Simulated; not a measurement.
# Charge state +2 of Cu_i (void) in CaO (Fm-3m), part 2 of 2

How does the lattice of CaO (Fm-3m) respond to Cu_i (void) at charge +2, and which states lie at the filling edge? The model is a cell of 54 host atoms with 1 Cu put in.

Plane-wave PAW DFT, r2SCAN; relaxation and single points of a defect supercell at fixed charge in a uniform background.

So far: Starting point; Geometry, r2SCAN.

### 3. Single point

Level of this step: plane-wave PAW DFT, r2SCAN; single point of a charged defect supercell on the structure relaxed with r2SCAN; PAW set soft_1.

The relaxed structure is kept and the sampling changed to a 2×2×2 shifted mesh. This run also reports how far each state near the gap is spread, and the spin density at the nuclei.

The sampling is now a 2×2×2 shifted mesh.

qp2_M1.point/input.yaml reads:

```yaml
crystal:
  checkpoint: "../qp2_M1.relax.run"
  host: checkpoint
total_charge: 2
basis:
  ecutwfc: 500
  xc_grid: 2
hamiltonian:
  xc: r2scan
  pseudopotentials: { kind: paw, paw: { folder: soft_1 } }
kpoints:
  mp_grid: { grid: [2, 2, 2], shift: [0.5, 0.5, 0.5] }
magnetization:
  spin_polarized: true
  initial_magnetization: 1
  spin_locking: { lock_magnetization: hard }
scf:
  occupations: { method: fermi_dirac, width: 0.01 }
  max_iter: 80
output:
  forces: true
  eigenvalues: true
  charged_corrections:
    epsilon: 3.85
    static_epsilon: 16.67
    defect_position: [0.083333, 0.75, 0.75]
  eigenstates: { localisation: true }
  populations: true
  efg: {}
checkpoint:
  read: "../qp2_M1.relax.run"
  write: "../qp2_M1.point.run"
  compress: false
  write_wavefunctions: false
  write_every: 100000
```

Launch:

```bash
$ dft run input.yaml --threads 4 --pin off --max-ram 15073MiB --backend cpu --events-out ev --progress --plain --runs-dir out
```

Numbers of over 12 decimals in the logs are rounded to 6 here.

Output:

```text
[...]
crystal.checkpoint: the structure is that of <dir>, a `relax` run, at its step 20: its result, under r2scan at a charge of 2 e; 55 atoms read, 0 with a starting moment; crystal.structure_sha256 for this input is
[...]
Crystal: 55 atoms, lattice volume = 744.345 Å³
Basis set: ecut = 500 eV, 18883 PW (Γ), exchange–correlation on 150×150×150 points (8 copies of the dense FFT grid, shifted against one another)
Bands: 280, of which v1, the nominal top of the filled ones, is band 225 counted from 1 (224 counted from 0)
Symmetry: 1 space group operations
[...]
k-points: 4 of 8 (time reversal used)
[...]
Stability of the state it starts from, as read at its close in the collinear treatment: not read, because the mixer in use, unlike msr1, does not test its closes by its own steps (another_mixer); its run was given moments
Starting moments: Σ|m| = 1 μB on 55 of 55 sites; this step starts from the density that it was given
[...]
SCF iter  11: F=-71285.585710 eV  HF=-71285.585710 eV  |F-HF|=7.83e-9  |Δ(HF+E_count)|=   1.59e-8  Δρ=1.29e-6 (↑6.40e-7 ↓1.29e-6)  dr2=1.70e-8  dr2_τ=8.16e-11  dr2_m=8.78e-10  M=1.000 μB ∫|m|=1.144 μB  ethr=1.51e-11  ⟨swp⟩=3.1  Hψ=5963  notcnv=0
SCF 1 converged in 11 iterations: F = -71285.585710 eV  dr2 = 1.70e-8
[...]
this state was not tested for a lower state beside it, because the mixer in use, unlike msr1, does not test its closes by its own steps (another_mixer; see scf.mixing.algorithm and scf.lower_state_search)
SCF converged after 11 iterations
Magnetization: 1.0000 μB (225.0000 up, 224.0000 down)
Absolute magnetization: 1.1410 μB (∫|ρ↑−ρ↓|, with the PAW one-centre terms)
[...]
Per-site moments (μB) at R_I (Å): [(0.000247403, 0.981732), (-2.083171952803526e-5, 0.984988), (-0.000454183, 0.973779), [... 52 left out ...]
Free energy (F): -71285.585710 eV
[...]
Internal energy: -71285.585710 eV  (E = F + TS)
E sigma→0 (E₀):  -71285.585710 eV
Fermi energy:    8.127462 (↑ 9.960066, ↓ 8.127462) eV
[...]
--- Forces (eV/Å), atoms counted from 1 ---
  atom   1  Ca     0.00507326    -0.00189926    -0.00397843
  atom   2  O      0.00715097    -0.00211600    -0.00003567
  [... 2 atoms left out ...]
  atom   5  Ca     0.00771032    -0.00714492    -0.01369547
  [... 6 atoms left out ...]
  atom  12  O      0.02758930    -0.02817016     0.01657385
  atom  13  Ca     0.00934850    -0.00791246    -0.00989232
  [... 2 atoms left out ...]
  atom  16  O      0.02363747     0.01566459    -0.02980510
  atom  17  Ca     0.01716510     0.00664765     0.00683739
  atom  18  O     -0.01394881    -0.00174336    -0.00429772
  [... 9 atoms left out ...]
  atom  28  O      0.00013402    -0.00204175    -0.00248468
  [... 6 atoms left out ...]
  atom  35  Ca    -0.00106121    -0.00635262    -0.00416588
  [... 18 atoms left out ...]
  atom  54  O     -0.00816764    -0.00176571     0.00209118
  atom  55  Cu    -0.04574919     0.01775496     0.02704500
  max |Σ_I F_I| component: 4.27e-2 eV/Å
--- PAW observables at the nuclei: V_zz in 10²¹ V/m², potentials from the cell's mean, atoms counted from 1 ---
  [... 8 lines on atoms farther from the defect left out ...]
  atom   5  Ca V_zz =    +1.376080   η = 0.2306   by run symmetry: allowed
            electrostatic potential = -2217.114229 V   contact ρ = 41614.526966 e/Å³   contact ρ_s (e/Å³): all electrons -0.068542, valence -0.069174
  [... 12 lines on atoms farther from the defect left out ...]
  atom  12  O  V_zz =    +6.162328   η = 0.4104   by run symmetry: allowed
[...]
atom  13  Ca V_zz =    +1.382472   η = 0.2223   by run symmetry: allowed
[...]
atom  16  O  V_zz =    +6.189201   η = 0.4037   by run symmetry: allowed
[...]
atom  17  Ca V_zz =    +3.456791   η = 0.0585   by run symmetry: allowed
[...]
atom  18  O  V_zz =    +4.049018   η = 0.1590   by run symmetry: allowed
[...]
atom  28  O  V_zz =    -0.630273   η = 0.1639   by run symmetry: allowed
[...]
atom  35  Ca V_zz =    +3.083703   η = 0.1016   by run symmetry: allowed
[...]
atom  54  O  V_zz =    +8.449526   η = 0.0685   by run symmetry: allowed
[...]
atom  55  Cu V_zz =   -11.639733   η = 0.2681   by run symmetry: allowed
[...]
--- Charged-cell corrections in eV (Makov–Payne, q = +2.000 e, ε = 3.850 of the electrons, 16.670 with the ions) ---
[...]
E_corr1          = +2.383980  (monopole, q²α_M/2εL)
  F Makov-Payne    = n/a  (the rows are of the electrons' constant alone; dft place-levels tells what screens the charge)
[...]
--- Band table (eV; the first three rows and the last of 8) ---
[...]
[... further k-points left out ...]
--- Löwdin populations: 55 sites ---
  site symbol       q [e]    m [muB]
     0     Ca      8.3318    -0.0001
     1      O      7.3588     0.0000
  [... 2 atoms left out ...]
     4     Ca      8.3227    -0.0021
  [... 6 atoms left out ...]
    11      O      7.2218     0.1605
    12     Ca      8.3226    -0.0021
  [... 2 atoms left out ...]
    15      O      7.2217     0.1607
    16     Ca      8.3142    -0.0018
    17      O      7.3060     0.0310
  [... 9 atoms left out ...]
    27      O      7.3597     0.0030
  [... 6 atoms left out ...]
    34     Ca      8.3193    -0.0009
  [... 18 atoms left out ...]
    53      O      7.2249     0.1708
    54     Cu     17.9579     0.4402
  spilling = 0.017632 (of n_electrons = 449.000000)
```

Wall time 3.8 min (4 threads of Intel Xeon Platinum 8259CL at 2.50GHz (Skylake/Cascade Lake), shared host); peak memory 5.6 GiB.

The column dr2 measures how far the density is from self-consistency, as an energy; F and HF (Harris–Foulkes) agree once it is small.

Under r2SCAN at a 2×2×2 shifted mesh the largest force component on this structure is 0.05 eV/Å.

States next to the filling edge at the first k-point, on the run's own zero (eigenstates.tsv). The participation number counts the atoms that a state is spread over, of 55; bands count from 0.

```csv
spin,band,energy (eV),occupation,participation,largest share on,share
down,218,7.368,1.00,16.2,O38,0.15
down,219,7.461,1.00,13.9,O46,0.18
down,220,7.517,1.00,14.0,O46,0.16
down,221,7.579,1.00,16.0,O46,0.14
down,222,7.819,1.00,11.4,Cu55,0.22
down,223,7.874,1.00,5.2,Cu55,0.34
down,224,8.435,0.00,3.7,Cu55,0.47
down,225,12.425,0.00,45.3,Ca17,0.04
down,226,12.450,0.00,44.9,Ca53,0.04
down,227,12.469,0.00,45.5,Ca9,0.03
down,228,12.854,0.00,43.8,Ca17,0.04
up,219,7.400,1.00,18.5,O46,0.11
up,220,7.440,1.00,14.3,O46,0.18
up,221,7.484,1.00,14.8,O46,0.16
up,222,7.614,1.00,15.6,O18,0.16
up,223,7.656,1.00,23.8,Cu55,0.09
up,224,7.734,1.00,19.3,Cu55,0.14
up,225,12.410,0.00,45.2,Ca17,0.04
up,226,12.444,0.00,44.7,Ca53,0.04
up,227,12.467,0.00,45.5,Ca9,0.03
up,228,12.842,0.00,43.9,Ca17,0.04
up,229,12.895,0.00,44.1,Ca35,0.04
```

Under r2SCAN at the first k-point of a 2×2×2 shifted mesh, the highest filled state is spin down, spread over 5 of 55 atoms, and the lowest empty one, 0.56 eV above it, is spin down, spread over 4 of 55 atoms.

Valence electrons by atom (Löwdin), nearest atoms first, with the excess over far atoms of the same element, which can also hold differences between inequivalent host sites (the log counts sites from 0):

```csv
atom,distance from the centre (Å),electrons,excess
Cu55,0.21,17.958,-
O54,1.91,7.225,-0.134
O18,1.96,7.306,-0.053
O16,1.99,7.222,-0.137
O12,1.99,7.222,-0.137
Ca5,2.35,8.323,-0.008
Ca13,2.36,8.323,-0.008
Ca35,2.44,8.319,-0.012
```

The largest moments in the atoms' spheres: Cu55 0.49, O54 0.13, O16 0.12, O12 0.12, O18 0.03, O32 0.01 μB.

Contact couplings A = (2/3) μ0 ge μB gN μN ρs / (2S h), for each element's most abundant magnetic isotope:

```csv
atom,isotope,distance from the centre (Å),contact spin density (e/Å³),A (MHz)
Cu55,63Cu,0.21,-1.03,-180.6
O54,17O,1.91,0.260,-23.4
O16,17O,1.99,0.201,-18.0
O12,17O,1.99,0.200,-18.0
Ca17,43Ca,2.52,-0.0818,3.6
Ca5,43Ca,2.35,-0.0685,3.1
Ca13,43Ca,2.36,-0.0684,3.1
O18,17O,1.96,0.0262,-2.4
Ca29,43Ca,3.99,0.0193,-0.9
Ca33,43Ca,3.99,0.0191,-0.9
```

From the caveats of place-levels on the r2SCAN run of this state at a 2×2×2 shifted mesh, each cut to its opening words:

- charge +2 (1 μB): it parts from the run at its places by a charge that spreads by about 2 Å along one vector (1.4 Å or more is wide), by its potential at epsilon 3.85, taken for [...]
- charge +2 (1 μB): its alignment with the host at atomic sites is doubtful: the mean over the far sites moves by -0.0589 eV from their farther parts to their nearer, more than [...]
- charge +2 (1 μB): its displacements don't fall off away from the defect: farther atoms stand 0.016 Å off the host's places
- charge +2 (1 μB): flagged: stability check not made

### 4. Outcome

| Quantity | Value |
| --- | --- |
| charge | +2 |
| total moment | 1.00 μB, locked in the input |
| energy gained in the first finished relaxation of this state as set up | 4.72 eV, from the start as set up |
| largest displacement from the places given at the start | 0.45 Å |
| neighbours of Cu55 | O 1.89, O 1.90, O 1.96, O 2.14, Ca 2.35, Ca 2.41 Å |
| correction by place-levels, image charge and alignment (r2SCAN) | 1.27 eV |
| highest filled state at the first k-point | spin down, spread over 5 of 55 atoms |
| lowest empty state at the first k-point | 0.56 eV above it, spin down, spread over 4 of 55 atoms |
| largest moment in an atom's sphere | 0.49 μB on Cu55 |
| largest contact hyperfine coupling | -181 MHz (63Cu, Cu55) |

What this shows: At charge +2 the cell relaxes by 4.72 eV from its start (a figure that depends in part on that start) in its first finished relaxation; after the last one (r2SCAN) atoms stand up to 0.45 Å from the places given at the start; at the first k-point the highest filled state is spread over 5 of 55 atoms and the lowest empty one lies 0.56 eV above it. place-levels (r2SCAN) holds charge +2 at 1 μB, and puts (+2/+1) at 0.22 eV above the valence top, with a gap of 4.20 eV. The energy fell by 4.720 eV from the randomly displaced start; against the sites as typed, Ca17 ends farthest off, by 0.45 Å, once the mean shift is taken out. Against a neutral run at the same places, place-levels reads the difference in charge as wide (1.95 Å where it is widest against the cell, wide from 1.44 Å); the carrier so read can be that of either run. What this leaves open: r2SCAN makes the gap too small and tends to spread out bound carriers.

[Logs are printed without paths, hosts, clocks, repeated set-up lines and the standing remarks that a program may print on its own settings, such as how far it seeks lower states.]

[Hosts, paths, dates, database ids (printed as entryN), source tags and the programs' standing remarks are cut or masked in the printed files.]

[A defect's name tells the site on which it was built; relaxed atoms can leave that site.]

[For some hosts the program warned that the k-mesh of the response run may be too coarse for force constants and the static dielectric constant; such warnings are not shown here.]
